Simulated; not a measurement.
# How many bands does the GW gap of AlBO3 (R-3c) need?

Wanted: a G0W0 gap for AlBO3 (R-3c) that is converged in bands and cutoff, or an estimate of the limit.

Calculated with an electronic-structure code; G0W0 on PBE, plane waves, PAW.

## Step 1: Set-up

Symmetry: R-3c, No. 167, trigonal system. Conventional cell: a = 4.464 Å, b = 4.464 Å, c = 13.745 Å, α = 90.00°, β = 90.00°, γ = 120.00°. Nearest to Al lie 6 O at 1.92 Å. Nearest to B lie 3 O at 1.38 Å. Nearest to O lie 1 B at 1.38 Å and 2 Al at 1.92 Å. Farther neighbours and most contacts between anions are not listed.

The cell and positions come from the Crystallography Open Database and are kept as given unless a step says otherwise. The default PAW set here is soft_2. Its files were made with PBE.

## Step 2: 116 empty bands, screening to 75 eV

G0W0 replaces the xc potential by the self-energy, built once from these orbitals. Only a window of levels is corrected, while the sums run over the empty bands that the input names.

File input.yaml:

```yaml
crystal:
  lattice:
    - [2.2319, 1.2885880658, 4.5816666667]
    - [-2.2319, 1.2885880658, 4.5816666667]
    - [0.0, -2.5771761316, 4.5816666667]
  atoms:
    - { symbol: Al, position: [0.0, 0.0, 0.0] }
    - { symbol: Al, position: [0.5, 0.5, 0.5] }
    - { symbol: B, position: [0.25, 0.25, 0.25] }
    - { symbol: B, position: [0.75, 0.75, 0.75] }
    - { symbol: O, position: [0.94098, 0.55902, 0.25] }
    - { symbol: O, position: [0.25, 0.94098, 0.55902] }
    - { symbol: O, position: [0.55902, 0.25, 0.94098] }
    - { symbol: O, position: [0.05902, 0.44098, 0.75] }
    - { symbol: O, position: [0.75, 0.05902, 0.44098] }
    - { symbol: O, position: [0.44098, 0.75, 0.05902] }
kpoints:
  mp_grid: { grid: [4, 4, 4] }
hamiltonian:
  xc: pbe
scf:
  occupations: { method: fixed }
gw:
  n_empty_bands: 116
  ecut_chi: 75.0
  qp_bands: [v3, c3]
  qp_kpoints: band_edges
  screening: { model: contour_deformation }
```

Command:

```
dft run input.yaml --threads 3 --pin off --max-ram 64512MiB --backend cuda --events-out ev --progress --plain --runs-dir out --devices 1 --max-vram 24GiB  # rebuilt from the run's record
```

Numbers of over 12 decimals in the logs are rounded to 6 here.

The program printed:

```text
GPUs: using 1 of 1 available (devices: 1).
Engine: dft, x86_64-unknown-linux-gnu
Pseudopotentials: kind: paw
Pseudopotential: Al, paw, valence charge 3, recommended cutoff 420 eV (normal), Al.paw
Pseudopotential: B, paw, valence charge 3, recommended cutoff 420 eV (normal), B.paw
Pseudopotential: O, paw, valence charge 6, recommended cutoff 420 eV (normal), O.paw
Functional definition: PBE
  parameter kappa = 0.804
  parameter beta = 0.066725
  exchange = pbe_x(kappa = kappa, mu = beta*pi^2/3)
  correlation = pbe_c(beta = beta)
device memory: the entry about to start is reckoned to put 1.6 GiB on a device that reports 72.0 GiB free (of which the cap on the GPU budget leaves the run 24.0 GiB)
GPU FFT provider: cuFFT
GPU libraries: cuBLAS 13.8.1, cuFFT 12.4.0, cuSOLVER 12.3.2
Crystal: 10 atoms, lattice volume = 79.061 Å³
Basis set: ecut = 420 eV, 1539 PW (Γ)
Bands: 34, of which v1, the nominal top of the filled ones, is band 24 counted from 1 (23 counted from 0)
Symmetry: 12 space group operations
Space group: R-3c (ITA 167), of the structure as read, at distance tolerance 4.3e-5 Å
k-points: 13 of 64
Non-local potential: Al, projectors of the file, l = 0: 2, l = 1: 2, l = 2: 1
Non-local potential: B, projectors of the file, l = 0: 2, l = 1: 2, l = 2: 1
Non-local potential: O, projectors of the file, l = 0: 2, l = 1: 2, l = 2: 1
PAW form: soft (Blöchl's): semilocal exchange-correlation on the pseudo side does not see the compensation charge
PAW one-centre angular grid: Al, 110 points (default); XC on 64 Gauss nodes
PAW one-centre angular grid: B, 110 points (default); XC on 64 Gauss nodes
PAW one-centre angular grid: O, 110 points (default); XC on 64 Gauss nodes
Initial density: superposition of atomic densities (neutral atoms: chi_scale 0, normalization atom), corrected by the library's trained network
Initial wavefunctions: pseudopotential atomic-orbital guess
GPU buffer pool allocated for 46656 grid points (all kernels)
GPU transforms: local potential and band sums: pruned to the plane-wave sphere, on 36×36×36
Functional: x = pbe(κ = 0.804, μ = 0.219515), c = pbe(β = 0.066725)
SCF iter   1: F=—  HF=-4803.394005 eV  |F-HF|=—  |Δ(HF+E_count)|=         —  Δρ=1.57e-3  dr2=7.01e-4  ethr=1.77e-3  ⟨swp⟩=5.0  Hψ=1697  notcnv=0  defer=98
preconditioner: auto → Resta (q_TF=auto, 2.511 Å⁻¹)  ε∞=3.6  [insulator: Δε(μ)=5.943 eV  Ē_g=18.004 eV  n_scr=20 (ndim 8)  ℏωp=28.9 eV  f_vac=0.000  ε∞_Penn≈3.6]
SCF iter   2: F=—  HF=-4803.396891 eV  |F-HF|=—  |Δ(HF+E_count)|=   2.89e-3  Δρ=8.59e-4  dr2=2.16e-4  ethr=1.46e-6  ⟨swp⟩=2.2  Hψ=886  notcnv=0  defer=104
SCF iter   3: F=—  HF=-4803.397511 eV  |F-HF|=—  |Δ(HF+E_count)|=   6.21e-4  Δρ=2.63e-4  dr2=3.59e-5  ethr=4.50e-7  ⟨swp⟩=2.0  Hψ=658  notcnv=0  defer=104
SCF iter   4: F=—  HF=-4803.397509 eV  |F-HF|=—  |Δ(HF+E_count)|=   2.15e-6  Δρ=7.18e-5  dr2=1.89e-6  ethr=7.49e-8  ⟨swp⟩=2.0  Hψ=638  notcnv=0  defer=83
SCF iter   5: F=—  HF=-4803.397510 eV  |F-HF|=—  |Δ(HF+E_count)|=   1.07e-6  Δρ=2.09e-5  dr2=1.95e-7  ethr=3.95e-9  ⟨swp⟩=2.4  Hψ=670  notcnv=0  defer=83
SCF iter   6: F=-4803.397511 eV  HF=-4803.397511 eV  |F-HF|=3.06e-9  |Δ(HF+E_count)|=   2.05e-7  Δρ=3.20e-6  dr2=3.67e-9  ethr=2.08e-10  ⟨swp⟩=11.5  Hψ=1951  notcnv=0
SCF 1 converged in 6 iterations: F = -4803.397511 eV  dr2 = 3.67e-9
  greatest PAW one-centre occupation: 0.862 electrons in one spin orbital (limit 2), on the O atom at site 9 (counted from 0), in its partial waves of l = 0
device memory: the entry about to start is reckoned to put 2.2 GiB on a device that reports 72.2 GiB free (of which the cap on the GPU budget leaves the run 24.0 GiB)
NSCF: frozen V_eff on 13 k-points
the band table was solved once the SCF had ended and its energy, with any forces and stress, was formed, with the checks that follow a solve (1803 applications of the Hamiltonian). They found nothing against the state; the energy, forces and stress were not computed again (output.eigenvalues in the input reference)
device memory: the entry about to start is reckoned to put 3.8 GiB on a device that reports 72.2 GiB free (of which the cap on the GPU budget leaves the run 24.0 GiB)
NSCF: frozen V_eff on 13 k-points
G₀W₀ screening: q 1/13
[... further progress lines ...]
device memory: the entry about to start is reckoned to put 0.5 GiB on a device that reports 72.0 GiB free (of which the cap on the GPU budget leaves the run 24.0 GiB)
NSCF: frozen V_eff on 1 k-points
device memory: the entry about to start is reckoned to put 0.5 GiB on a device that reports 71.6 GiB free (of which the cap on the GPU budget leaves the run 24.0 GiB)
NSCF: frozen V_eff on 1 k-points
device memory: the entry about to start is reckoned to put 0.5 GiB on a device that reports 71.6 GiB free (of which the cap on the GPU budget leaves the run 24.0 GiB)
NSCF: frozen V_eff on 1 k-points
SCF converged after 6 iterations
Free energy (F): -4803.397511 eV
Harris-Foulkes:  -4803.397511 eV  (|F-HF|=3.06e-9)
Internal energy: -4803.397511 eV  (E = F + TS)
E sigma→0 (E₀):  -4803.397511 eV
Fermi energy:    7.348381 eV
--- Per-component energies (eV) ---
  E_band       = 2.703522
  E_kinetic    = 1223.792331
  E_local      = -2072.887397  (includes V_loc(G=0)·N_el)
  E_nonlocal   = 330.720666
  E_hartree    = 730.257477
  E_xc         = -591.569255
  E_vxc        = -706.284711  (∫ρ·V_xc dr)
  E_paw        = -2045.609900  (= ΣΔE_a)
  E_vpaw       = -233.167463  (= ΣTr[D̂ρ^β])
  E_aug_tail   = 0.015369  (compensation charges beyond the density's cutoff)
  E_ewald      = -2378.116803
  E_smearing   = -0.000000  (= −TS)
  E_closure    = 0.000000  (closes the sum)
  Σ components = -4803.397511   (vs F -4803.397511, Δ=0.00e0)
--- Band table (eV; the first three rows and the last of 13) ---
  k-point 0: bands = [... 20 lower, 6.2581, 6.4878, 7.3484, 7.3484, 13.5255, 13.8639, 15.9306, 18.4098, ... 6 higher]
  k-point 1: bands = [... 20 lower, 6.0600, 6.5585, 6.7964, 7.2195, 13.7573, 14.9910, 15.1854, 17.8873, ... 6 higher]
  k-point 2: bands = [... 20 lower, 5.9482, 5.9482, 7.0561, 7.0561, 14.2732, 14.2732, 16.9312, 16.9312, ... 6 higher]
  k-point 12: bands = [... 20 lower, 6.7007, 6.7007, 6.7007, 6.7007, 13.8603, 13.8603, 16.5906, 16.5906, ... 6 higher]
--- G₀W₀: contour deformation, 5 samples at zero and on the imaginary axis and 2 off it, 64 q-points, 116 empty bands' worth ---
  eigenvalues of the whole cell's RPA ε∞ on this k-mesh (on a slab, of 1 + 4πα/V) = 2.8988, 3.1970, 3.1970; static W/v taken at q = 0 is 0.321494
  bands read: the sum over 140 bands ends inside a degenerate multiplet in 3 slots, whose members it reads at an even weight; the widest, k=12: bands 139 to 142 (counted from 1) at 2/4 each
  gw.qp_kpoints: band_edges: 12 of 13 stored k-points solved, in 1 pass; an edge of the gap read off the rows below is read off those points alone
    valence top: of the k-points left out ik 6 came nearest to being solved in a further pass, in band 24 (counted from 1, as in the quasiparticle table): it holds the edge there only if its correction is more favourable than any solved in that band by at least 0.508 eV; those differ by 0.127 eV
    conduction bottom: of the k-points left out ik 6 came nearest to being solved in a further pass, in band 25 (counted from 1, as in the quasiparticle table): it holds the edge there only if its correction is more favourable than any solved in that band by at least 0.925 eV; those differ by 0.253 eV
    ik  band        ε_KS         Σx   Σc(E_QP)       V_xc       Z   E_QP_lin       E_QP  E_QP is
     0    22      6.4878   -26.1536     4.7279   -20.2853  0.8056     5.3368     5.3474  root
     0    23      7.3484   -27.4452     4.8606   -21.5826  0.8093     6.3389     6.3464  root
     0    24      7.3484   -27.4452     4.8606   -21.5826  0.8093     6.3389     6.3464  root
     0    25     13.5255    -7.8105    -4.1453   -13.5797  0.8424    15.1652    15.1495  root
     0    26     13.8639   -11.0744    -4.0215   -16.5216  0.8530    15.3002    15.2897  root
     0    27     15.9306    -8.8433    -4.7330   -15.6087  0.8252    17.9979    17.9628  root
     1    22      6.5585   -26.5502     4.8016   -20.6139  0.8066     5.4133     5.4237  root
     1    23      6.7964   -26.6758     4.8231   -20.7439  0.8065     5.6777     5.6876  root
     1    24      7.2195   -27.2332     4.8713   -21.3200  0.8083     6.1693     6.1776  root
     1    25     13.7573    -7.8129    -4.1912   -13.6412  0.8420    15.4107    15.3944  root
     1    26     14.9910   -11.4709    -4.0269   -17.1189  0.8475    16.6269    16.6121  root
     1    27     15.1854    -8.5110    -4.4683   -14.8263  0.8356    17.0566    17.0323  root
     2    22      5.9482   -26.3535     4.8532   -20.2743  0.8063     4.7095     4.7222  root
     2    23      7.0561   -26.9914     4.8794   -21.0189  0.8073     5.9536     5.9631  root
     2    24      7.0561   -26.9914     4.8794   -21.0189  0.8073     5.9536     5.9631  root
     2    25     14.2732    -7.9268    -4.2957   -13.8949  0.8422    15.9632    15.9456  root
     2    26     14.2732    -7.9268    -4.2957   -13.8949  0.8422    15.9632    15.9456  root
     2    27     16.9312   -10.6511    -4.3934   -16.9320  0.8406    18.8437    18.8187  root
     3    22      6.3978   -26.2532     4.7591   -20.3344  0.8064     5.2271     5.2382  root
     3    23      6.9045   -26.9868     4.8670   -21.0274  0.8083     5.8027     5.8121  root
     3    24      6.9114   -26.8439     4.8489   -20.9032  0.8066     5.8101     5.8196  root
     3    25     13.7161    -7.8563    -4.1819   -13.6621  0.8431    15.3558    15.3400  root
     3    26     15.2709   -11.5170    -4.0534   -17.2488  0.8448    16.9658    16.9493  root
     3    27     15.2817    -8.5908    -4.4977   -14.9729  0.8333    17.1922    17.1661  root
[...]
11    26     14.5730    -8.1548    -4.3442   -14.2564  0.8374    16.3511    16.3304  root
    11    27     17.0937   -10.4214    -4.3774   -16.7066  0.8417    19.0269    19.0016  root
    12    22      6.7007   -27.0697     4.8473   -21.1324  0.8093     5.6014     5.6107  root
    12    23      6.7007   -27.0697     4.8473   -21.1324  0.8093     5.6014     5.6107  root
    12    24      6.7007   -27.0697     4.8473   -21.1324  0.8093     5.6014     5.6107  root
    12    25     13.8603    -6.8965    -4.4170   -12.8896  0.8463    15.4517    15.4365  root
    12    26     13.8603    -6.8965    -4.4170   -12.8896  0.8463    15.4517    15.4365  root
    12    27     16.5906   -11.5085    -4.3447   -17.7297  0.8370    18.4915    18.4670  root
```

It took 6.9 s on 1 × NVIDIA H100 80GB HBM3 (shared by 3 runs) with 3 threads of AMD EPYC 7R13 (Zen 3), shared host; peak memory 1.1 GiB.

The column dr2 measures how far the density is from self-consistency, as an energy; F and HF (Harris–Foulkes) agree once it is small.

This step gave:

| Quantity | Value |
| --- | --- |
| bands summed | 140 |
| RPA ε∞ on this mesh (eigenvalues) | 2.899, 3.197, 3.197 |
| plane waves in the screening matrix | 121 |
| q-points in the mesh | 64 |
| G0W0 gap on the mesh | 8.447 eV |
| k of the valence top | 0, 0, 0 |
| k of the conduction bottom | 0.25, 0.25, 0.25 |
| starting gap on the mesh | 5.941 eV |
| Z at the valence top | 0.8093 |
| Z at the conduction bottom | 0.8489 |
| least direct G0W0 gap on the computed points | 8.672 eV |

The gap on the mesh goes from 5.94 eV to 8.45 eV, a correction of +2.51 eV. Between the two edge states, bare exchange in place of the xc potential would open the gap by 11.64 eV, and correlation takes back 9.13 eV.

## Step 3: 329 empty bands, screening to 150 eV

Bands and screening cutoff are moved together, since each hides the error of the other.

Changes to input.yaml since step 2:

```diff
@@ -23,4 +23,4 @@
 gw:
-  n_empty_bands: 116
-  ecut_chi: 75.0
+  n_empty_bands: 329
+  ecut_chi: 150.0
   qp_bands: [v3, c3]
```

The program printed:

```text
GPUs: using 1 of 1 available (devices: 1).
[...]
GPU FFT provider: cuFFT
GPU libraries: cuBLAS 13.8.1, cuFFT 12.4.0, cuSOLVER 12.3.2
Crystal: 10 atoms, lattice volume = 79.061 Å³
Basis set: ecut = 420 eV, 1539 PW (Γ)
Bands: 34, of which v1, the nominal top of the filled ones, is band 24 counted from 1 (23 counted from 0)
Symmetry: 12 space group operations
[...]
k-points: 13 of 64
[...]
GPU buffer pool allocated for 46656 grid points (all kernels)
[...]
SCF iter   1: F=—  HF=-4803.394005 eV  |F-HF|=—  |Δ(HF+E_count)|=         —  Δρ=1.57e-3  dr2=7.01e-4  ethr=1.77e-3  ⟨swp⟩=5.0  Hψ=1697  notcnv=0  defer=98
[...]
SCF iter   6: F=-4803.397511 eV  HF=-4803.397511 eV  |F-HF|=3.06e-9  |Δ(HF+E_count)|=   2.05e-7  Δρ=3.20e-6  dr2=3.67e-9  ethr=2.08e-10  ⟨swp⟩=11.5  Hψ=1951  notcnv=0
SCF 1 converged in 6 iterations: F = -4803.397511 eV  dr2 = 3.67e-9
[...]
NSCF: frozen V_eff on 13 k-points
[...]
G₀W₀ screening: q 1/13
[... further progress lines ...]
[...]
SCF converged after 6 iterations
Free energy (F): -4803.397511 eV
[...]
Internal energy: -4803.397511 eV  (E = F + TS)
E sigma→0 (E₀):  -4803.397511 eV
Fermi energy:    7.348381 eV
[...]
--- Band table (eV; the first three rows and the last of 13) ---
  k-point 0: bands = [... 20 lower, 6.2581, 6.4878, 7.3484, 7.3484, 13.5255, 13.8639, 15.9306, 18.4098, ... 6 higher]
  k-point 1: bands = [... 20 lower, 6.0600, 6.5585, 6.7964, 7.2195, 13.7573, 14.9910, 15.1854, 17.8873, ... 6 higher]
  k-point 2: bands = [... 20 lower, 5.9482, 5.9482, 7.0561, 7.0561, 14.2732, 14.2732, 16.9312, 16.9312, ... 6 higher]
  k-point 12: bands = [... 20 lower, 6.7007, 6.7007, 6.7007, 6.7007, 13.8603, 13.8603, 16.5906, 16.5906, ... 6 higher]
[...]
0    22      6.4878   -26.1536     4.3847   -20.2853  0.7988     4.9857     5.0042  root
     0    23      7.3484   -27.4452     4.4753   -21.5826  0.8025     5.9465     5.9611  root
     0    24      7.3484   -27.4452     4.4753   -21.5826  0.8025     5.9465     5.9611  root
     0    25     13.5255    -7.8105    -4.4820   -13.5797  0.8385    14.8224    14.8128  root
     0    26     13.8639   -11.0744    -4.1425   -16.5216  0.8477    15.1771    15.1687  root
     0    27     15.9306    -8.8433    -5.1131   -15.6087  0.8202    17.6053    17.5829  root
     1    22      6.5585   -26.5502     4.4593   -20.6139  0.7999     5.0633     5.0815  root
     1    23      6.7964   -26.6758     4.4723   -20.7439  0.7996     5.3193     5.3368  root
[...]
12    24      6.7007   -27.0697     4.4641   -21.1324  0.8032     5.2102     5.2274  root
    12    25     13.8603    -6.8965    -4.7071   -12.8896  0.8434    15.1563    15.1464  root
    12    26     13.8603    -6.8965    -4.7071   -12.8896  0.8434    15.1563    15.1464  root
    12    27     16.5906   -11.5085    -4.6105   -17.7297  0.8310    18.2186    18.2013  root
```

Elapsed: 15 s, on 1 × NVIDIA H100 80GB HBM3 (shared by 3 runs) with 3 threads; peak memory 1.5 GiB; 20 s of CPU time.

This step gave:

```yaml
bands_summed: 353
rpa_eps_infinity_on_this_mesh_eigenvalues: 2.871, 3.155, 3.155
plane_waves_in_the_screening_matrix: 333
q_points_in_the_mesh: 64
g0w0_gap_on_the_mesh: 8.560 eV
k_of_the_valence_top: 0, 0, 0
k_of_the_conduction_bottom: 0.25, 0.25, 0.25
starting_gap_on_the_mesh: 5.941 eV
z_at_the_valence_top: 0.8025
z_at_the_conduction_bottom: 0.8459
least_direct_g0w0_gap_on_the_computed_points: 8.782 eV
```

Against the run with 4×4×4 mesh, 116 empty bands, screening to 75 eV, the gap moves by +0.11 eV.

## Step 4: Changing the frequency model: 4×4×4 mesh, 329 empty bands, screening to 150 eV, plasmon pole

A plasmon pole stands in for the full frequency dependence of the screening; this run shows what that costs in accuracy.

Changes to input.yaml since step 3:

```diff
@@ -27,2 +27,2 @@
   qp_kpoints: band_edges
-  screening: { model: contour_deformation }
+  screening: { model: godby_needs }
```

The program printed:

```text
GPUs: using 1 of 1 available (devices: 1).
[...]
GPU FFT provider: cuFFT
GPU libraries: cuBLAS 13.8.1, cuFFT 12.4.0, cuSOLVER 12.3.2
Crystal: 10 atoms, lattice volume = 79.061 Å³
Basis set: ecut = 420 eV, 1539 PW (Γ)
Bands: 34, of which v1, the nominal top of the filled ones, is band 24 counted from 1 (23 counted from 0)
Symmetry: 12 space group operations
[...]
k-points: 13 of 64
[...]
1    23      6.7964   -26.6758     4.5221   -20.7439  0.8107     5.3768     5.3866  root
[...]
12    24      6.7007   -27.0697     4.5203   -21.1324  0.8133     5.2741     5.2837  root
    12    25     13.8603    -6.8965    -4.6630   -12.8896  0.8511    15.1970    15.1904  root
    12    26     13.8603    -6.8965    -4.6630   -12.8896  0.8511    15.1970    15.1904  root
    12    27     16.5906   -11.5085    -4.5565   -17.7297  0.8402    18.2674    18.2553  root
[key lines of the parts left out:]
SCF converged after 6 iterations
Free energy (F): -4803.397511 eV
Fermi energy:    7.348381 eV
```

It took 27 s on 1 × NVIDIA H100 80GB HBM3 (shared by 3 runs) with 3 threads; peak memory 2.1 GiB; 57 s of CPU time.

Numbers from this step:

```yaml
bands_summed: 353
plasmon_pole_fit_frequency: 28.93 eV
rpa_eps_infinity_on_this_mesh_eigenvalues: 2.871, 3.155, 3.155
plane_waves_in_the_screening_matrix: 333
g0w0_gap_on_the_mesh: 8.535 eV
k_of_the_valence_top: 0, 0, 0
k_of_the_conduction_bottom: 0.25, 0.25, 0.25
starting_gap_on_the_mesh: 5.941 eV
least_direct_g0w0_gap_on_the_computed_points: 8.760 eV
```

Against the run with 4×4×4 mesh, 329 empty bands, screening to 150 eV, the gap moves by −0.03 eV.

## Step 5: Convergence and cost

Times are wall times on 1 × NVIDIA H100 80GB HBM3 (shared by 3 runs) with 3 threads of AMD EPYC 7R13 (Zen 3), shared host, good to a factor of about two.

```csv
mesh,files,frequency,bands summed,cutoff (eV),start (eV),G0W0 (eV),time,host memory (GiB)
4×4×4,default PAW,contour deformation,140,75,5.941,8.447,6.9 s,1.1
4×4×4,default PAW,contour deformation,353,150,5.941,8.560,15 s,1.5
4×4×4,default PAW,plasmon pole,353,150,5.941,8.535,27 s,2.1
```

How the two edges are built up, in eV (the quasiparticle level is the starting level plus Σx plus Σc less Vxc):

```
      run               edge  start      Σx     Σc     Vxc     Z     QP
140 bands        valence top   7.35  -27.45   4.86  -21.58  0.81   6.35
140 bands  conduction bottom  13.29   -7.20  -4.27  -12.98  0.85  14.79
353 bands        valence top   7.35  -27.45   4.48  -21.58  0.80   5.96
353 bands  conduction bottom  13.29   -7.20  -4.55  -12.98  0.85  14.52
```

## Step 6: Summary of results

| Quantity | Value |
| --- | --- |
| 140 bands, 75 eV | 8.447 eV |
| 353 bands, 150 eV | 8.560 eV |
| estimated limit in bands and cutoff | 8.63 eV |
| mesh and start | 4×4×4, PBE |

What this shows: A line in one over the bands through the two rungs gives 8.63 eV, +0.07 eV from the top rung; with two points alone it is an unchecked estimate. The rungs stand 0.19 eV (140 bands) and 0.07 eV (353 bands) from it. From 140 to 353 bands the gap moves by +0.11 eV while the time grows 2.2-fold. Σc changes by −0.39 eV at the valence top and −0.27 eV at the conduction bottom, so the levels themselves move more than the gap between them. The plasmon-pole model gives −0.03 eV against contour deformation, 1 % of the correction, and saved no time in this program.

[Paths, hosts, dates, memory and timing lines, banners, echoed tables and standing remarks are left out of the program output.]

[Logs are printed without paths, hosts, clocks, repeated set-up lines and the standing remarks that a program may print on its own settings, such as how far it seeks lower states.]

[Runs of the session that timed out or met a known fault of the program may be left out.]

[Cells called generated may have been cut or substituted from an entry of the Crystallography Open Database or the Materials Project.]

[Hosts, paths, dates, database ids (printed as entryN), source tags and the programs' standing remarks are cut or masked in the printed files.]
